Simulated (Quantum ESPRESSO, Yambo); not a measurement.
# Quasiparticle gap of BP (P6_3mc) in Yambo, part 2 of 3

Aim: the G0W0 gap of BP (P6_3mc) on LDA, step by step.

Quantum ESPRESSO 7.5 and Yambo 5.3.0; LDA and many-body steps on it, plane waves. Known limits of the many-body steps: not at the basis limit; coarse k mesh.

So far. Step 2 (Ground state): The gap is indirect, with the least direct gap 1.80 eV higher. Step 3 (Bands along the symmetry lines): The gap is 0.925 eV, as in the run before at this level.

## 4. Empty states on the mesh, 6×6×4 mesh, 76 bands

Level of this step: DFT, LDA, plane waves, norm-conserving pseudopotentials (Quantum ESPRESSO).

The sums over transitions need many empty states on a uniform mesh; this step solves for them.

Input file pw.in:

```
&control
  calculation = 'nscf'
  prefix = 'x'
  outdir = 'o'
  pseudo_dir = 'pseudo'
/
&system
  ibrav = 0
  nat = 4
  ntyp = 2
  ecutwfc = 68.0
  nbnd = 76
  force_symmorphic = .true.
/
&electrons
  conv_thr = 1e-9
  electron_maxstep = 80
  diago_full_acc = .true.
  diago_thr_init = 5e-6
/
ATOMIC_SPECIES
  B 10.81 B.upf
  P 30.974 P.upf
CELL_PARAMETERS angstrom
  3.1883156361 0.0000000000 0.0000000000
  -1.5941578181 2.7611623362 0.0000000000
  0.0000000000 0.0000000000 5.2900735300
ATOMIC_POSITIONS crystal
  B 0.6666666667 0.3333333333 0.5004073400
  B 0.3333333333 0.6666666667 0.0004073400
  P 0.6666666667 0.3333333333 0.8745926600
  P 0.3333333333 0.6666666667 0.3745926600
K_POINTS automatic
  6 6 4 0 0 0
```

Launch:

```sh
> OMP_NUM_THREADS=1 mpirun -n 4 pw.x -nk 4 -in pw.in > pw.out
```

Output:

```text
[banner, memory and clock lines left out]
Program PWSCF v.7.5 starts

     Atomic positions and unit cell read from directory:
     o/x.save/

     Message from routine setup:
     using ibrav=0 with symmetry is DISCOURAGED, use correct ibrav instead

     G-vector sticks info

     bravais-lattice index     =            0
     lattice parameter (alat)  =       6.0250  a.u.
     unit-cell volume          =     314.2762 (a.u.)^3
     number of atoms/cell      =            4
     number of atomic types    =            2
     number of electrons       =        16.00
     number of Kohn-Sham states=           76
     kinetic-energy cutoff     =      68.0000  Ry
     charge density cutoff     =     272.0000  Ry
     Exchange-correlation= SLA  PW   NOGX NOGC
                           (   1   4   0   0   0   0   0)

     celldm(1)=   6.025043  celldm(2)=   0.000000  celldm(3)=   0.000000
     celldm(4)=   0.000000  celldm(5)=   0.000000  celldm(6)=   0.000000

     crystal axes: (cart. coord. in units of alat)
               a(1) = (   1.000000   0.000000   0.000000 )
               a(2) = (  -0.500000   0.866025   0.000000 )
               a(3) = (   0.000000   0.000000   1.659206 )

     reciprocal axes: (cart. coord. in units 2 pi/alat)
               b(1) = (  1.000000  0.577350 -0.000000 )
               b(2) = (  0.000000  1.154701  0.000000 )
               b(3) = (  0.000000 -0.000000  0.602698 )
     Pseudo is Norm-conserving + core correction, Zval =  3.0
     Generated using ONCVPSP code by D. R. Hamann
     Using radial grid of 1498 points,  4 beta functions with:
     Pseudo is Norm-conserving + core correction, Zval =  5.0
     Generated using ONCVPSP code by D. R. Hamann
     Using radial grid of 1298 points,  6 beta functions with:
     B                 3.00    10.81000     B ( 1.00)
     P                 5.00    30.97400     P ( 1.00)

      6 Sym. Ops. (no inversion) found

   Cartesian axes

     site n.     atom                  positions (alat units)
         1        B      tau(   1) = (   0.5000000   0.2886751   0.8302790  )
         2        B      tau(   2) = (  -0.0000000   0.5773503   0.0006759  )
         3        P      tau(   3) = (   0.5000000   0.2886751   1.4511297  )
         4        P      tau(   4) = (  -0.0000000   0.5773503   0.6215265  )

     number of k points=    24
                       cart. coord. in units 2pi/alat
        k(    1) = (   0.0000000   0.0000000   0.0000000), wk =   0.0138889
        k(    2) = (   0.0000000   0.0000000   0.1506744), wk =   0.0277778
        k(    3) = (   0.0000000   0.0000000  -0.3013489), wk =   0.0138889
[...]
[... 12 further rows ...]
        k(   23) = (   0.0000000  -0.3849002   0.1506744), wk =   0.0833333
        k(   24) = (  -0.1666667  -0.4811252   0.1506744), wk =   0.1666667

     Dense  grid:    23789 G-vectors     FFT dimensions: (  32,  32,  54)

     The potential is recalculated from file :
     o/x.save/charge-density

     Starting wfcs are   16 randomized atomic wfcs +   60 random wfcs

     Band Structure Calculation

     End of band structure calculation

          k = 0.0000 0.0000 0.0000 (  2973 PWs)   bands (ev):

    -6.3716  -3.1297   0.0232   7.2660   7.2660   8.9370   9.3735   9.3735
    12.1030  12.1030  12.5480  12.5828  15.1153  15.1153  17.1251  18.6446
    18.6446  19.5081  21.0861  21.7877  22.1258  22.1258  23.8980  26.0730
[...]
68.9289  68.9289  69.5782  69.5782

          k = 0.0000 0.0000 0.1507 (  2954 PWs)   bands (ev):

[...]
69.9925  70.8010  70.8550  71.2360

          k = 0.0000 0.0000-0.3013 (  2966 PWs)   bands (ev):

[...]
58.7381  58.7381  59.4750  59.4750  62.2804  62.2804  62.2804  62.2804
    63.9666  63.9666  66.8052  66.8052  67.6393  67.6393  67.6393  67.6393
    71.1831  71.1831  71.1831  71.1832

          k = 0.0000 0.1925 0.0000 (  2964 PWs)   bands (ev):

     [... further k-points ...]

     highest occupied, lowest unoccupied level (ev):     9.3735   10.2985

     XML data file, pseudopotentials, collected wavefunctions
```

Run time: 9 s. Hardware: 4 MPI ranks of Arm Neoverse V1, shared host; peak memory 0.27 GiB.

Numbers from this step:

| Quantity | Value |
| --- | --- |
| gap | 0.9250 eV |
| k of the valence top | 0, 0, 0 |
| k of the conduction bottom | 0.3333, 0.3333, 0 |
| least direct gap | 2.730 eV |
| k points computed | 24 |
| lowest point of the top converged band, above the valence top | 59.6559 eV |

On this mesh the gap is 0.925 eV.

## 5. Conversion and set-up

This step: Yambo 5.3.0; conversion and set-up on LDA, plane waves, norm-conserving pseudopotentials.

The states are converted to the many-body program's format and the q mesh is built.

Launch:

```sh
> (cd o/x.save; p2y > p2y.log; mv SAVE ../..); yambo > setup.log
```

Output:

```text
 Yambo, version 5.3.0

 [02] CORE Variables Setup
 =========================

  [02.01] Unit cells
  ==================

  Cell kind             :  HCP
  Atoms in the cell     :  B  P
  number of B  atoms    :  2
  number of P  atoms    :  2

  List of atomic masses
  Mass of B     :  10.81000
  Mass of P     :  30.97400

  List of atomic coordinates    : [cc]
  B1       :  3.012522  1.739280  5.002467  order 1
  B2       : -0.36424E-09   3.4786      0.40721E-02  order 2
  P1       :  3.012522  1.739280  8.743119  order 3
  P2       : -0.36424E-09   3.4786       3.7447      order 4

  Alat factors          :  6.025043  5.217841  9.996790 [a.u.]
  Direct lattice volume :  314.2762 [a.u.]
  Direct lattice vectors:  A[ 1 ]  A[ 2 ]  A[ 3 ]
   A[ 1 ]:  1.000000  0.000000  0.000000  [iru]
   6.025043  0.000000  0.000000  [cc]
   A[ 2 ]: -0.500000  1.000000  0.000000  [iru]
  -3.012522  5.217841  0.000000  [cc]
   A[ 3 ]:  0.000000  0.000000  1.000000  [iru]
   0.000000  0.000000  9.996790  [cc]

  Recip. lattice volume :  0.789274 [a.u.]
  Recip. lattice vectors:  B[ 1 ]  B[ 2 ]  B[ 3 ]
   B[ 1 ]:  1.000000  0.500000  0.000000  [iku]
   1.042845  0.602087 -0.000000  [cc]
   B[ 2 ]:  0.000000  1.000000  0.000000  [iku]
   0.000000  1.204173  0.000000  [cc]
   B[ 3 ]:  0.000000  0.000000  1.000000  [iku]
   0.000000 -0.000000  0.628520  [cc]

  [02.02] Symmetries
  ==================

  Inversion symmetry    : yes
  Spatial inversion     : no
  Inversion index       :   7
  K-space Time-reversal : yes
  Magnetic symmetries   : no
  Time-reversal derived K-space symmetries:   7  12
  Group table correct   : yes
  Symmetries units      :  [cc]

   [S  1]:   1.0000       0.0000       0.0000     -0.11069E-15   1.0000       0.0000       0.0000       0.0000       1.0000
   [S  2]: -0.500000  0.866025  0.000000 -0.866025 -0.500000  0.000000  0.000000  0.000000  1.000000
   [S  3]: -0.500000 -0.866025  0.000000  0.866025 -0.500000  0.000000  0.000000  0.000000  1.000000
   [S  4]:  -1.0000       0.0000       0.0000     -0.36217E-10   1.0000       0.0000       0.0000       0.0000       1.0000
   [S  5]:  0.500000  0.866025  0.000000  0.866025 -0.500000  0.000000  0.000000  0.000000  1.000000
   [S  6]:  0.500000 -0.866025  0.000000 -0.866025 -0.500000  0.000000  0.000000  0.000000  1.000000
   [S* 7]:  -1.0000      -0.0000      -0.0000      0.11069E-15  -1.0000      -0.0000      -0.0000      -0.0000      -1.0000
   [S* 8]:  0.500000 -0.866025 -0.000000  0.866025  0.500000 -0.000000 -0.000000 -0.000000 -1.000000
   [S* 9]:  0.500000  0.866025 -0.000000 -0.866025  0.500000 -0.000000 -0.000000 -0.000000 -1.000000
   [S*10]:   1.0000      -0.0000      -0.0000      0.36217E-10  -1.0000      -0.0000      -0.0000      -0.0000      -1.0000
   [S*11]: -0.500000 -0.866025 -0.000000 -0.866025  0.500000 -0.000000 -0.000000 -0.000000 -1.000000
[...]
K [14]         [rlu]:  0.166667  0.166667  0.250000
         WF components:  2976
  [... 9 further k-points ...]
  K [24]         [rlu]: -0.166667 -0.333333  0.250000
         WF components:  2983

  [02.05] Energies & Occupations
  ==============================

  [X] === General ===
  [X] Electronic Temperature                        :  0.000000  0.000000 [eV K]
  [X] Bosonic    Temperature                        :  0.000000  0.000000 [eV K]
  [X] Finite Temperature mode                       : no
  [X] El. density                                   :  0.34356E+24 [cm-3]
  [X] Fermi Level                                   :  9.373472 [eV]

  [X] === Gaps and Widths ===
  [X] Conduction Band Min                           :  0.924998 [eV]
  [X] Valence Band Max                              :  0.000000 [eV]
  [X] Filled Bands                                  :   8
  [X] Empty Bands                                   :    9   76
  [X] Direct Gap                                    :  2.729510 [eV]
  [X] Direct Gap localized at k                     :  1
  [X] Indirect Gap                                  :  0.924998 [eV]
  [X] Indirect Gap between kpts                     :   1  19
  [X] Last valence band width                       :  4.813352 [eV]
  [X] 1st conduction band width                     :  2.849496 [eV]

  E @ K [ 1]:  [eV]
   -15.7450     -12.5032     -9.35030     -2.10744     -2.10744    -0.436521    -0.559862E-8   0.00000
[...]
occ @ K [ 1]
[...]
E @ K [ 2]:  [eV]
[...]
occ @ K [ 2]
[...]
E @ K [ 3]:  [eV]
[...]
occ @ K [ 3]
[...]
E @ K [ 8]:  [eV]
[...]
occ @ K [ 8]
[...]
E @ K [ 9]:  [eV]
[...]
occ @ K [ 9]
[...]
E @ K [10]:  [eV]
[...]
occ @ K [10]
[...]
E @ K [11]:  [eV]
[...]
occ @ K [11]
[...]
E @ K [12]:  [eV]
[...]
occ @ K [12]
[...]
E @ K [13]:  [eV]
[...]
occ @ K [13]
[...]
E @ K [14]:  [eV]
[...]
occ @ K [14]
[...]
[... 9 further k-points ...]
  E @ K [24]:  [eV]
[...]
occ @ K [24]
   2.000000  2.000000  2.000000  2.000000  2.000000  2.000000  2.000000  2.000000
   0.000000  0.000000  0.000000  0.000000  0.000000  0.000000  0.000000  0.000000

 [03] Transferred momenta grid and indexing
 ==========================================

 IBZ Q-points                                      :  24
 BZ  Q-points                                      :  144

 K/Q-points units:
 rlu = crystal or reduced units; cc = cartesian coordinates; iku = interal k-units

 Q [ 1]         [rlu]:  0.000000  0.000000  0.000000
 Q [ 2]         [rlu]:  0.000000  0.000000  0.250000
 Q [ 3]         [rlu]:  0.000000  0.000000 -0.500000
[...]
Q [ 8]         [rlu]: -0.42605E-16  0.33333      0.25000
 Q [ 9]         [rlu]: -0.42605E-16  0.33333     -0.50000
 Q [10]         [rlu]:  0.63907E-16 -0.50000       0.0000
     [... 12 further rows ...]
 Q [23]         [rlu]:  0.42605E-16 -0.33333      0.25000
 Q [24]         [rlu]: -0.166667 -0.333333  0.250000

  [03.01] X indexes
  =================

   [03.01.01] Sigma indexes
   ========================

 [06] Game Over & Game summary
```

(Part 2 of 3 ends here.)

[Paths, hosts, dates, memory and timing lines, banners, echoed tables and standing remarks are left out of the program output.]

[Logs are printed without paths, hosts, clocks, repeated set-up lines and the standing remarks that a program may print on its own settings, such as how far it seeks lower states.]

[Runs of the session that timed out or met a known fault of the program may be left out.]

[Hosts, paths, dates, database ids (printed as entryN), source tags and the programs' standing remarks are cut or masked in the printed files.]
